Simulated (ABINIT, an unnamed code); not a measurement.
# How the form of the self-energy moves the gap of BeS (F-43m), part 2 of 2

How much does the gap of BeS (F-43m) depend on the approximation to the self-energy?

ABINIT 10.8.3.22 (patched build); PBE and many-body steps on it, plane waves. Known limits of the many-body steps: not at the basis limit; coarse k mesh.

So far. Step 6 (G0W0, Engel-Farid plasmon pole): Against G0W0 in ABINIT (4×4×4 mesh, 39 bands, screening to 141.5 eV, Godby-Needs plasmon pole), the gap moves by +0.071 eV. Step 7 (One-shot COHSEX): Against G0W0 in ABINIT (4×4×4 mesh, 39 bands, screening to 141.5 eV, Godby-Needs plasmon pole), the gap moves by +0.937 eV.

The database entry behind the starting cell differs from later determinations by our own check (0.1 to 0.3 % short, probably kX units), so it need not match the best structure at ambient conditions.

## Step 8: One-shot Hartree-Fock

This step: one-shot Hartree-Fock on PBE, plane waves, norm-conserving pseudopotentials.

run.abi

```
acell 3*1.0 Angstrom
rprim 
  0.000000000000 2.425000000000 2.425000000000
  2.425000000000 -0.000000000000 2.425000000000
  2.425000000000 2.425000000000 -0.000000000000
ntypat 2
znucl 4 16
natom 2
typat 1 2
xred 
  0.000000000000 0.000000000000 0.000000000000
  0.250000000000 0.250000000000 0.250000000000
pp_dirpath "pseudos"
pseudos "Be.upf, S.upf"
ecut 38
ngkpt 4 4 4
nshiftk 1
shiftk 0 0 0
kptopt 1
chksymbreak 0
istwfk *1
occopt 1
irdwfk 1
optdriver 4
nband 9
gwcalctyp 5
ecutsigx 38
symsigma 1
nkptgw 2
kptgw 
  0.0000000000 0.0000000000 0.0000000000
  0.5000000000 0.5000000000 0.0000000000
bdgw 
  3 8
  4 7
ixc_sigma 40
fftgw 31
indata_prefix "in"
outdata_prefix "out"
tmpdata_prefix "tmp"
```

Launch:

```
> abinit run.abi > log
```

Numbers of over 12 decimals in the logs are rounded to 6 here.

What it wrote:

```text
.Version 10.8.3.22 of ABINIT. v10.8.2 released Aug 2026.

 Symmetries : space group F-4 3 m (#216); Bravais cF (face-center cubic)
[... echo of the input left out ...]
== DATASET  1 ==================================================================
-   mpi_nproc: 1, omp_nthreads: -1 (-1 if OMP is not activated)

--- !DatasetInfo
iteration_state: {dtset: 1, }
dimensions: {natom: 2, nkpt: 8, mband: 9, nsppol: 1, nspinor: 1, nspden: 1, mpw: 2180, }
cutoff_energies: {ecut:  38.0, pawecutdg:  -1.0, }
[...]
Band     E0 <VxcDFT>   SigX SigC(E0)      Z dSigC/dE  Sig(E)    E-E0       E
[...]
6   6.935  -9.342  -5.026   0.000   1.000   0.000  -5.026   4.316  11.251
        7   8.740 -10.497  -5.690   0.000   1.000   0.000  -5.690   4.808  13.548

== END DATASET(S) ==============================================================
================================================================================

 -outvars: echo values of variables after computation  --------
           etotal      0.0000000000E+00
            nband           9
             nkpt           8
          spgroup         216
 [... the other variables as echoed above ...]

 Calculation completed.
```

Numbers from this step:

```
quasiparticle gap on the points computed              : 10.39 eV
starting gap on the mesh                              : 3.114 eV
k of the valence top                                  : 0, 0, 0
k of the conduction bottom                            : 0.5, 0.5, 0
least direct quasiparticle gap on the computed points : 13.90 eV
```

Against G0W0 in ABINIT (4×4×4 mesh, 39 bands, screening to 141.5 eV, Godby-Needs plasmon pole), the gap moves by +5.970 eV.

## Step 9: Screening, 4×4×4 mesh, 39 bands, screening to 141.5 eV

This step: RPA screening on PBE, plane waves, norm-conserving pseudopotentials.

run.abi: that of step 8 with these lines changed.

```diff
@@ -23,16 +23,14 @@
 irdwfk 1
-optdriver 4
-nband 9
-gwcalctyp 5
-ecutsigx 38
-symsigma 1
-nkptgw 2
-kptgw 
-  0.0000000000 0.0000000000 0.0000000000
-  0.5000000000 0.5000000000 0.0000000000
-bdgw 
-  3 8
-  4 7
-ixc_sigma 40
-fftgw 31
+optdriver 3
+nband 39
+ecuteps 5.2
+inclvkb 2
+awtr 1
+symchi 1
+gwcalctyp 2
+nfreqre 16
+freqremax 40 eV
+nfreqim 8
+spmeth 1
+nomegasf 120
 indata_prefix "in"
```

Launch:

```
> abinit run.abi > log
```

What it wrote:

```text
.Version 10.8.3.22 of ABINIT. v10.8.2 released Aug 2026.

 Symmetries : space group F-4 3 m (#216); Bravais cF (face-center cubic)
[... echo of the input left out ...]
== DATASET  1 ==================================================================
-   mpi_nproc: 1, omp_nthreads: -1 (-1 if OMP is not activated)

--- !DatasetInfo
iteration_state: {dtset: 1, }
dimensions: {natom: 2, nkpt: 8, mband: 39, nsppol: 1, nspinor: 1, nspden: 1, mpw: 2180, }
cutoff_energies: {ecut:  38.0, pawecutdg:  -1.0, }
electrons: {nelect:   1.00000000E+01, charge:   0.00000000E+00, occopt:   1.00000000E+00, tsmear:   1.00000000E-02, }

 SCREENING: Calculation of the susceptibility and dielectric matrices

 Based on a program developped by R.W. Godby, V. Olevano, G. Onida, and L. Reining.
 Incorporated in ABINIT by V. Olevano, G.-M. Rignanese, and M. Torrent.
.Using double precision arithmetic ; gwpc =  8

[... cell and pseudopotentials left out ...]
--------------------------------------------------------------------------------

 ==== K-mesh for the wavefunctions ====
 Number of points in the irreducible wedge :     8
[... list of points left out ...]
 Together with 24 symmetry operations and time-reversal symmetry
 yields    64 points in the full Brillouin Zone.

 ==== Q-mesh for the screening function ====
 Number of points in the irreducible wedge :     8
[... list of points left out ...]
 Together with 24 symmetry operations and time-reversal symmetry
 yields    64 points in the full Brillouin Zone.

 setmesh: FFT mesh size selected  =    25x   25x   25
          total number of points  =        15625

 vcoul_init : cutoff-mode = AUXILIARY_FUNCTION
 q-points for optical limit:   1
     1)      0.000010    0.000020    0.000030

- screening: taking advantage of time-reversal symmetry
- Maximum band index for partially occupied states nbvw = 5
- Remaining bands to be divided among processors   nbcw = 34
- Number of bands treated by each node ~34

 Number of electrons calculated from density =   10.0000; Expected =   10.0000
 average of density, n =  0.051956
 r_s =    1.6625
 omega_plasma =   21.9874 [eV]

 calculating chi0 at frequencies [eV] :
  1    0.000000E+00    0.000000E+00
  2    2.666667E+00    0.000000E+00
  3    5.333333E+00    0.000000E+00
[...]
23    0.000000E+00    5.599819E+01
 24    0.000000E+00    7.884605E+01

--------------------------------------------------------------------------------
  q-point number  1        q = ( 0.000000, 0.000000, 0.000000) [r.l.u.]
--------------------------------------------------------------------------------
[... chi0 elements left out ...]
  [... further frequencies ...]

 No. of calculated frequencies >  15, stop printing
 For q-point:  0.000010 0.000020 0.000030
  dielectric constant =   5.7792
  dielectric constant without local fields =   6.6954

  Average fulfillment of the sum rule on Im[epsilon] for q-point    1 :     62.58  [%]
[... wings left out ...]
  q-point number  2        q = ( 0.250000, 0.000000, 0.000000) [r.l.u.]
--------------------------------------------------------------------------------
[... chi0 elements left out ...]
  [... further frequencies ...]

 No. of calculated frequencies >  15, stop printing
  Average fulfillment of the sum rule on Im[epsilon] for q-point    2 :     75.74  [%]

 [... 6 further q-points ...]
```

Numbers from this step:

```yaml
eps_infinity_with_local_fields_on_this_mesh_along_the_program_s_q_direction: 5.779
the_same_without_local_fields: 6.695
plasma_frequency: 21.99 eV
plane_waves_in_the_screening_matrix: 113
```

## Step 10: G0W0, contour deformation

This step: G0W0 on PBE, plane waves, norm-conserving pseudopotentials.

run.abi: that of step 9 with these lines changed.

```diff
@@ -23,14 +23,16 @@
 irdwfk 1
-optdriver 3
+optdriver 4
 nband 39
+gwcalctyp 2
+ecutsigx 38
+symsigma 1
+nkptgw 2
+kptgw 
+  0.0000000000 0.0000000000 0.0000000000
+  0.5000000000 0.5000000000 0.0000000000
+bdgw 
+  3 8
+  4 7
 ecuteps 5.2
-inclvkb 2
-awtr 1
-symchi 1
-gwcalctyp 2
-nfreqre 16
-freqremax 40 eV
-nfreqim 8
-spmeth 1
-nomegasf 120
+irdscr 1
 indata_prefix "in"
```

Launch:

```
> abinit run.abi > log
```

What it wrote:

```text
.Version 10.8.3.22 of ABINIT. v10.8.2 released Aug 2026.

 Symmetries : space group F-4 3 m (#216); Bravais cF (face-center cubic)
[... echo of the input left out ...]
== DATASET  1 ==================================================================
-   mpi_nproc: 1, omp_nthreads: -1 (-1 if OMP is not activated)

--- !DatasetInfo
iteration_state: {dtset: 1, }
dimensions: {natom: 2, nkpt: 8, mband: 39, nsppol: 1, nspinor: 1, nspden: 1, mpw: 2180, }
cutoff_energies: {ecut:  38.0, pawecutdg:  -1.0, }
[...]
Band     E0 <VxcDFT>   SigX SigC(E0)      Z dSigC/dE  Sig(E)    E-E0       E
[...]
7   8.740 -10.497  -5.690  -3.802   0.813  -0.230  -9.679   0.818   9.558
        7   0.000   0.000   0.000  -0.000   0.000   0.000  -0.000  -0.000  -0.000

== END DATASET(S) ==============================================================
================================================================================

 -outvars: echo values of variables after computation  --------
           etotal      0.0000000000E+00
            nband          39
             nkpt           8
          spgroup         216
 [... the other variables as echoed above ...]

 Calculation completed.
```

This step gave:

* G0W0 gap on the points computed: 4.440 eV
* starting gap on the mesh: 3.114 eV
* k of the valence top: 0, 0, 0
* k of the conduction bottom: 0.5, 0.5, 0
* least direct G0W0 gap on the computed points: 7.230 eV

Against G0W0 in ABINIT (4×4×4 mesh, 39 bands, screening to 141.5 eV, Godby-Needs plasmon pole), the gap moves by +0.020 eV.

## Step 11: Side by side

```csv
run,mesh,bands,screening cutoff (eV),DFT gap (eV),gap on the mesh (eV),direct (eV),ε∞ used
"G0W0, Godby-Needs plasmon pole",4×4×4,39,141.5,3.114,4.420,7.240,5.73
"G0W0, Hybertsen-Louie plasmon pole",4×4×4,39,141.5,3.114,4.486,7.388,5.73
"G0W0, Engel-Farid plasmon pole",4×4×4,39,141.5,3.114,4.491,7.338,5.73
one-shot COHSEX,4×4×4,39,141.5,3.114,5.357,8.188,5.73
one-shot Hartree-Fock,4×4×4,-,-,3.114,10.390,13.896,-
"G0W0, contour deformation",4×4×4,39,141.5,3.114,4.440,7.230,5.78
```

## Step 12: What came out

| Item | Value |
| --- | --- |
| G0W0, Godby-Needs plasmon pole | 4.420 eV |
| G0W0, Hybertsen-Louie plasmon pole | 4.486 eV |
| G0W0, Engel-Farid plasmon pole | 4.491 eV |
| one-shot COHSEX | 5.357 eV |
| one-shot Hartree-Fock | 10.390 eV |
| G0W0, contour deformation | 4.440 eV |
| known limits | not at the basis limit; coarse k mesh |

In words: G0W0, Hybertsen-Louie plasmon pole: +0.066 eV against G0W0, Godby-Needs plasmon pole. G0W0, Engel-Farid plasmon pole: +0.071 eV against G0W0, Godby-Needs plasmon pole. One-shot COHSEX: +0.937 eV against G0W0, Godby-Needs plasmon pole. One-shot Hartree-Fock: +5.970 eV against G0W0, Godby-Needs plasmon pole. G0W0, contour deformation: +0.020 eV against G0W0, Godby-Needs plasmon pole. Bare exchange alone opens the gap to 10.39 eV; against G0W0, correlation takes back 5.97 eV. Static COHSEX lies above G0W0: it lacks the factor Z and overstates the Coulomb hole of the filled states. Bands and cutoff are finite, so the gap is not at the basis limit. The miss can reach some tenths of an eV and take either sign; the mesh is an error of its own. In the G0W0 runs levels were corrected at 2 k points alone, so a gap called «on the mesh» is the least over those, and an edge elsewhere would be missed. The 4×4×4 mesh is coarse for this cell, which bears on the long-range parts of exchange and screening.

[Paths, hosts, dates, memory and timing lines, banners, echoed tables and standing remarks are left out of the program output.]

[Logs are printed without paths, hosts, clocks, repeated set-up lines and the standing remarks that a program may print on its own settings, such as how far it seeks lower states.]

[Runs of the session that timed out or met a known fault of the program may be left out.]

[Hosts, paths, dates, database ids (printed as entryN), source tags and the programs' standing remarks are cut or masked in the printed files.]

[G0W0 gaps are taken among the corrected bands and points alone; a level outside them can change the order at an edge.]

[Where the unnamed code stands beside ABINIT at settings called matched, ABINIT's density can come from a denser mesh and the files from another edition; pairs whose starting gaps differed by over 0.03 eV were left out, so agreement reads better than it is.]
